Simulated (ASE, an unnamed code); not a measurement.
# CuH5C4N2OF2 (P2_1/c) (120 atoms): cost and accuracy of settings, part 2 of 3

One fixed geometry of CuH5C4N2OF2 (P2_1/c) (120 atoms) is solved on a ladder of settings. A setting counts as converged where the r.m.s. difference of forces stays under 1 % of the r.m.s. force.

unnamed code; Kohn-Sham DFT, PBE+D4, PAW (set soft_2), plane waves.

The cell: 8 Cu, 40 H, 32 C, 16 N, 8 O and 16 F. The main run has no spin polarisation.

So far. Step 3 (Accuracy high): Forces differ from the reference by 0.014 meV/Å r.m.s., 0.0015 % of their size, well within a tolerance of 1 %. Step 4 (K-mesh 2×3×3): Forces differ from the reference by 1.8 meV/Å r.m.s., 0.19 % of their size, well within a tolerance of 1 %. It took 8.4 min and 24 cycles; the reference's time can't be set against it, since the two runs asked for unlike analyses.

## (5) Functional PBEsol+D4

PBEsol restores the gradient expansion of exchange for slowly varying densities and usually gives shorter bonds in solids than PBE. Besides, the parameters of the dispersion term change with the functional.

This step: Kohn-Sham DFT, PBEsol+D4, PAW (set soft_2), plane waves (unnamed code).

Input file input.yaml:

```yaml
crystal:
  lattice:
    - [16.1322, 0.0, 0.0]
    - [0.0, 7.6108, 0.0]
    - [-4.38544, 0.0, 9.32727]
  atoms:
    [... the 120 atom lines of step 2 ...]
kpoints:
  mp_grid: { grid: [1, 2, 2] }
hamiltonian:
  xc: pbesol
  dispersion: d4
scf:
  occupations: { method: fermi_dirac, width: 0.05 }
output:
  forces: true
  stress: true
  populations: intrinsic
  dos:
    method: { smearing: { sigma: 0.1 } }
    de: 0.1
    projected: { site_lists: { C: [C], Cu: [Cu], F: [F], H: [H], "N": ["N"] } }
  eigenvalues: true
```

Started as:

```console
$ dft run input.yaml --threads 4 --pin off --max-ram 8192MiB --backend cpu --events-out ev --progress --plain --runs-dir out
```

Numbers of over 12 decimals in the logs are rounded to 6 here.

Output:

```text
[...]
Crystal: 120 atoms, lattice volume = 1145.192 Å³
Basis set: ecut = 420 eV, 22385 PW (Γ), exchange–correlation on 216×108×144 points (8 copies of the dense FFT grid, shifted against one another)
Bands: 400, of which v1, the nominal top of the filled ones, is band 280 counted from 1 (279 counted from 0)
Symmetry: 1 space group operations
[...]
k-points: 4
[...]
SCF iter   1: F=—  HF=-84578.420268 eV  |F-HF|=—  |Δ(HF+E_count)|=         —  Δρ=1.33e-2  dr2=2.30e0  ethr=1.77e-3  ⟨swp⟩=5.0  Hψ=6046  notcnv=0  defer=410
[...]
SCF iter  22: F=—  HF=-84577.957798 eV  |F-HF|=—  |Δ(HF+E_count)|=   1.64e-9  Δρ=4.12e-6  dr2=1.46e-7  ethr=7.66e-11  ⟨swp⟩=1.0  Hψ=1184  notcnv=0  defer=416
SCF iter  23: F=-84577.957798 eV  HF=-84577.957798 eV  |F-HF|=4.20e-8  |Δ(HF+E_count)|=   1.62e-8  Δρ=2.40e-6  dr2=4.93e-8  ethr=1.79e-11  ⟨swp⟩=14.0  Hψ=9058  notcnv=0
SCF 1 converged in 23 iterations: F = -84577.957798 eV  dr2 = 4.93e-8
[...]
SCF converged after 23 iterations
Free energy (F): -84577.957798 eV
[...]
Internal energy: -84577.574499 eV  (E = F + TS)
E sigma→0 (E₀):  -84577.766148 eV
Entropy (-TS):   -0.383299 eV (-3.194 meV/atom)
Fermi energy:    3.502141 eV
[...]
Σ components = -84577.957798   (vs F -84577.957798, Δ=0.00e0)
--- Forces (eV/Å), atoms counted from 1 ---
  atom   1  Cu     0.09663401     0.20347190    -0.04719958
  atom   2  Cu    -0.48768857    -0.06180101    -0.28734158
  atom   3  Cu    -0.25586096     0.00229147    -0.23466906
  atom   4  Cu     0.55287681    -0.25459280     0.12742326
[...]
atom 120  F      0.08318241    -0.57097759    -0.07999752
  max |Σ_I F_I| component: 7.77e-5 eV/Å
--- Stress (GPa, compression-positive) ---
        0.005995      -0.305673       1.333776
       -0.305674       1.282627       0.056074
        1.333773       0.056074      -0.696871
  P = ⅓ Tr σ = 0.1973 GPa (1.973 kbar)
--- Band table (eV) ---
[...]
--- intrinsic populations: 120 sites ---
  site symbol       q [e]
     0     Cu     17.8513
     1     Cu     17.8449
     2     Cu     17.8369
[...]
119      F      7.6569
  spilling = 0.000000 (of n_electrons = 560.000000)
```

It took 1.9 min on 4 threads of Arm Neoverse V2, shared host; peak memory 6 GiB; 7.4 min of CPU time.

Forces differ from the reference by 130 meV/Å r.m.s., 14 % of their size; the pressure by -1.9 GPa.

## (6) Functional r2SCAN+D4 (500 eV)

The meta-GGA r2SCAN uses the kinetic energy density as well as the density and its gradient. Besides, the parameters of the dispersion term change with the functional and the cutoff goes from 420 to 500 eV.

This step: Kohn-Sham DFT, r2SCAN+D4, PAW (set soft_2), plane waves (unnamed code).

Edit input.yaml of step 5 so:

```diff
@@ -10,3 +10,3 @@
 hamiltonian:
-  xc: pbesol
+  xc: r2scan
   dispersion: d4
@@ -19,3 +19,3 @@
   dos:
-    method: { smearing: { sigma: 0.1 } }
+    method: { smearing: { sigma: 0.08 } }
     de: 0.1
```

Output:

```text
[...]
Crystal: 120 atoms, lattice volume = 1145.192 Å³
Basis set: ecut = 500 eV, 29103 PW (Γ), exchange–correlation on 480×240×320 points (64 copies of the dense FFT grid, shifted against one another)
Bands: 400, of which v1, the nominal top of the filled ones, is band 280 counted from 1 (279 counted from 0)
Symmetry: 1 space group operations
[...]
k-points: 4
[...]
SCF iter   1: F=—  HF=-85401.613756 eV  |F-HF|=—  |Δ(HF+E_count)|=         —  Δρ=2.07e-2  dr2=4.63e0  dr2_τ=1.01e1  ethr=1.77e-3  ⟨swp⟩=5.0  Hψ=6127  notcnv=0  defer=422
[...]
SCF iter  23: F=—  HF=-85400.631329 eV  |F-HF|=—  |Δ(HF+E_count)|=   6.37e-9  Δρ=4.17e-6  dr2=1.87e-7  dr2_τ=5.61e-9  ethr=4.78e-11  ⟨swp⟩=2.0  Hψ=1471  notcnv=0  defer=416
SCF iter  24: F=-85400.631329 eV  HF=-85400.631329 eV  |F-HF|=5.10e-8  |Δ(HF+E_count)|=   1.74e-8  Δρ=2.44e-6  dr2=5.70e-8  dr2_τ=1.60e-9  ethr=1.79e-11  ⟨swp⟩=13.5  Hψ=9967  notcnv=0
SCF 1 converged in 24 iterations: F = -85400.631329 eV  dr2 = 5.70e-8
[...]
SCF converged after 24 iterations
Free energy (F): -85400.631329 eV
[...]
Internal energy: -85400.247241 eV  (E = F + TS)
E sigma→0 (E₀):  -85400.439285 eV
Entropy (-TS):   -0.384088 eV (-3.201 meV/atom)
Fermi energy:    3.400864 eV
[...]
Σ components = -85400.631329   (vs F -85400.631329, Δ=0.00e0)
--- Forces (eV/Å), atoms counted from 1 ---
  atom   1  Cu    -0.10394170     0.27684292    -0.04397650
  atom   2  Cu    -0.31905737    -0.00740499    -0.31418282
  atom   3  Cu    -0.07374951    -0.07019428    -0.26467949
  atom   4  Cu     0.39832663    -0.32331013     0.14539268
[...]
atom 120  F      0.06678880    -0.43748888    -0.05398405
  max |Σ_I F_I| component: 1.41e-4 eV/Å
--- Stress (GPa, compression-positive) ---
       -1.109964      -0.310133       1.515027
       -0.310133       0.425836       0.063576
        1.515028       0.063577      -1.815931
  P = ⅓ Tr σ = -0.8334 GPa (-8.334 kbar)
--- Band table (eV) ---
[...]
--- intrinsic populations: 120 sites ---
  site symbol       q [e]
     0     Cu     17.7908
     1     Cu     17.7831
     2     Cu     17.7742
[...]
119      F      7.6780
  spilling = 0.000000 (of n_electrons = 560.000000)
```

The job ended after 3.7 min (4 threads; peak memory 5.8 GiB).

Forces differ from the reference by 149 meV/Å r.m.s., 16 % of their size; the pressure by -2.9 GPa. It took 3.7 min and 24 cycles; the reference's time can't be set against it, since the two runs asked for unlike analyses.

## (7) Γ point alone

Dropping to Γ tests how far the cell itself samples the zone.

This step: Kohn-Sham DFT, PBE+D4, PAW (set soft_2), plane waves (unnamed code).

input.yaml, the sections that differ from step 6:

```yaml
kpoints:
  mp_grid: { grid: [1, 1, 1] }
hamiltonian:
  xc: pbe
  dispersion: d4
output:
  forces: true
  stress: true
  populations: true
  dos:
    method: { smearing: { sigma: 0.15 } }
    de: 0.1
    projected: { site_lists: { C: [C], Cu: [Cu], F: [F], H: [H], "N": ["N"] } }
  eigenvalues: true
# crystal, scf: as in step 6
```

Output:

```text
[...]
Crystal: 120 atoms, lattice volume = 1145.192 Å³
Basis set: ecut = 420 eV, 22385 PW (Γ), exchange–correlation on 216×108×144 points (8 copies of the dense FFT grid, shifted against one another)
Bands: 400, of which v1, the nominal top of the filled ones, is band 280 counted from 1 (279 counted from 0)
Symmetry: 1 space group operations
[...]
k-points: 1
[...]
SCF iter   1: F=—  HF=-85285.374717 eV  |F-HF|=—  |Δ(HF+E_count)|=         —  Δρ=1.09e-2  dr2=1.57e0  ethr=1.77e-3  ⟨swp⟩=5.0  Hψ=1515  notcnv=0  defer=103
[...]
SCF iter  22: F=-85285.079656 eV  HF=-85285.079656 eV  |F-HF|=4.96e-8  |Δ(HF+E_count)|=   8.32e-9  Δρ=2.33e-6  dr2=5.76e-8  ethr=1.79e-11  ⟨swp⟩=14.0  Hψ=2198  notcnv=0
SCF 1 converged in 22 iterations: F = -85285.079656 eV  dr2 = 5.76e-8
[...]
SCF converged after 22 iterations
Free energy (F): -85285.079656 eV
[...]
Internal energy: -85284.786355 eV  (E = F + TS)
E sigma→0 (E₀):  -85284.933005 eV
Entropy (-TS):   -0.293301 eV (-2.444 meV/atom)
Fermi energy:    3.602517 eV
[...]
--- Forces (eV/Å), atoms counted from 1 ---
  atom   1  Cu     0.01514881     0.27591499    -0.04674949
  atom   2  Cu    -0.41919743     0.00871007    -0.32767568
  atom   3  Cu    -0.18602110    -0.04689622    -0.25201027
  atom   4  Cu     0.49163324    -0.31472056     0.14314482
  atom   5  H      0.78141115     0.00632369    -0.25249475
  atom   6  H     -1.21572019    -0.53222739     0.54288655
  atom   7  H      1.91692574    -0.50842612    -0.06474462
  atom   8  H     -0.41449321    -0.25595682    -0.27356961
  atom   9  H      0.26600211    -0.25560946    -1.47264122
  atom  10  H     -0.32279071     0.01576378     0.83061311
  atom  11  H     -0.27967645     0.14297592    -0.28008912
  atom  12  H     -0.12915641    -0.14299199     0.98343307
  atom  13  H      1.07005637    -0.04406646     0.96204430
  atom  14  H     -0.66232142    -0.18054027    -0.42955472
[...]
atom 119  F     -0.06757561    -0.47258054     0.13540383
  atom 120  F      0.14750054    -0.76272238    -0.03666480
  max |Σ_I F_I| component: 1.97e-4 eV/Å
--- Stress (GPa, compression-positive) ---
        1.810290      -0.303398       1.468488
       -0.303399       3.080208       0.062850
        1.468482       0.062850       1.327697
  P = ⅓ Tr σ = 2.0727 GPa (20.727 kbar)
--- Band table (eV) ---
[...]
--- Löwdin populations: 120 sites ---
  site symbol       q [e]
     0     Cu     17.8108
     1     Cu     17.8038
     2     Cu     17.7953
[...]
119      F      7.6131
  spilling = 0.008704 (of n_electrons = 560.000000)
```

Wall time 28 s (4 threads); peak memory 1.7 GiB.

Forces differ from the reference by 16 meV/Å r.m.s., 1.7 % of their size, over a tolerance of 1 %; the energy by -0.56 meV/atom. The setting is coarser than the default on purpose.

## (8) All settings compared

Each row is set against the plane-wave reference (Kohn-Sham DFT, PBE+D4, PAW (set soft_2), plane waves; r.m.s. force component 0.926 eV/Å). Energies are set beside the reference only for runs with its functional, potentials and electron count. Times are for 4 threads of Arm Neoverse V2, shared host. The reference's time includes ELF and grids, which some other runs skip.

```
                          run  Δ force, r.m.s. (meV/Å)  share of r.m.s. force (%)  Δ energy (meV/atom)  Δ pressure (GPa)  cycles     time  host memory (GiB)
                    reference                        -                          -                    -                 -      23  1.8 min                6.0
                accuracy high                    0.014                     0.0015                    0                 0      28    2 min                6.1
                 k-mesh 2×3×3                     1.79                      0.193              -0.0143           -3.0e-4      24  8.4 min                4.7
         functional PBEsol+D4                      130                       14.1                    -             -1.89      23  1.9 min                6.0
functional r2SCAN+D4 (500 eV)                      149                       16.1                    -             -2.92      24  3.7 min                5.8
                Γ point alone                     16.1                       1.74               -0.555           -0.0182      22     28 s                1.7
```

## (9) What the reference run shows

The comparisons rest on this run, so its electronic structure is set out here.

Length of the force by element:

```
element  coordination  atoms  mean length of the force (eV/Å)  spread  least   most
      C           all     32                             1.91   0.833  0.374   3.36
     Cu           all      8                            0.545   0.187  0.252  0.833
      F           all     16                            0.481   0.169  0.169  0.792
      H           all     40                             1.16   0.842  0.154   3.29
      N           all     16                             1.34   0.800  0.509   3.45
      O           all      8                             2.05    1.03   1.04   3.71
```

Löwdin charges by element (they lack the spilled electrons, 0.041 e an atom on average):

```
element  coordination  atoms  mean charge (e)  spread   least    most
      C           all     32           0.0704   0.137  -0.135   0.262
     Cu           all      8             1.19  0.0108    1.17    1.21
      F           all     16           -0.618  0.0037  -0.623  -0.609
      H           all     40            0.295  0.0824   0.207   0.408
      N           all     16           -0.201  0.0144  -0.227  -0.176
      O           all      8           -0.698  0.0059  -0.709  -0.690
```

Density of states as counts of states in windows of 1 eV (from the Fermi level), total and the larger projections:

```
from (eV)  to (eV)  total   C p   F p  Cu d   N p  H s
      -14      -13   11.3   4.3   0.0   0.0   2.1  0.7
      -13      -12   12.6   4.3   0.0   0.0   2.6  1.1
      -12      -11    8.1   2.3   0.0   0.0   3.0  0.5
      -11      -10    0.1   0.1   0.0   0.0   0.0  0.0
      -10       -9   20.3   9.2   0.3   0.1   3.5  2.6
       -9       -8   27.6   9.6   1.1   0.2   3.8  4.6
       -8       -7   17.2   8.8   0.3   0.1   3.8  2.0
       -7       -6   48.4  16.3   3.7   1.3   8.7  6.5
       -6       -5   20.2   3.2   8.1   2.4   1.5  1.4
       -5       -4   62.5  11.0  23.0   5.9  13.6  1.4
       -4       -3   75.8   9.4  36.8   8.4   7.8  0.7
       -3       -2   23.8   6.4   7.8   1.6   5.2  0.4
       -2       -1   47.9   0.4   6.7  38.1   0.5  0.1
       -1        0   22.6   0.3   2.7  15.4   2.0  0.1
        0        1   13.1   2.3   1.8   5.5   2.1  0.1
        1        2   19.8  12.4   0.1   0.1   6.6  0.0
        2        3    1.0   0.8   0.0   0.0   0.2  0.0
        3        4    8.0   6.7   0.0   0.0   0.4  0.2
        4        5    4.1   0.3   0.1   0.0   0.1  1.4
```

Between -26 and -14 eV lie 96 more states.

The stored curve holds about 495 of the 560 electrons; the rest, give or take the few that broadening carries across the Fermi level, lie in deeper levels below its range.

Not all projections were asked for or kept, so they needn't add up to the total.

The levels nearest the highest filled one (over half full), pooled over k-points and spins:

```
level less the highest filled one (eV)  occupation
                               -0.0649        1.58
                               -0.0641        1.58
                                -0.063        1.57
                               -0.0555        1.52
                               -0.0011        1.03
                                     0        1.02
                                0.0075       0.942
                                0.0087       0.931
                                0.0147       0.871
                                0.0194       0.825
                                 0.024       0.781
                                0.0265       0.757
```

(Continued in part 3 of 3.)

[Logs are printed without paths, hosts, clocks, repeated set-up lines and the standing remarks that a program may print on its own settings, such as how far it seeks lower states.]

[Hosts, paths, dates, database ids (printed as entryN), source tags and the programs' standing remarks are cut or masked in the printed files.]
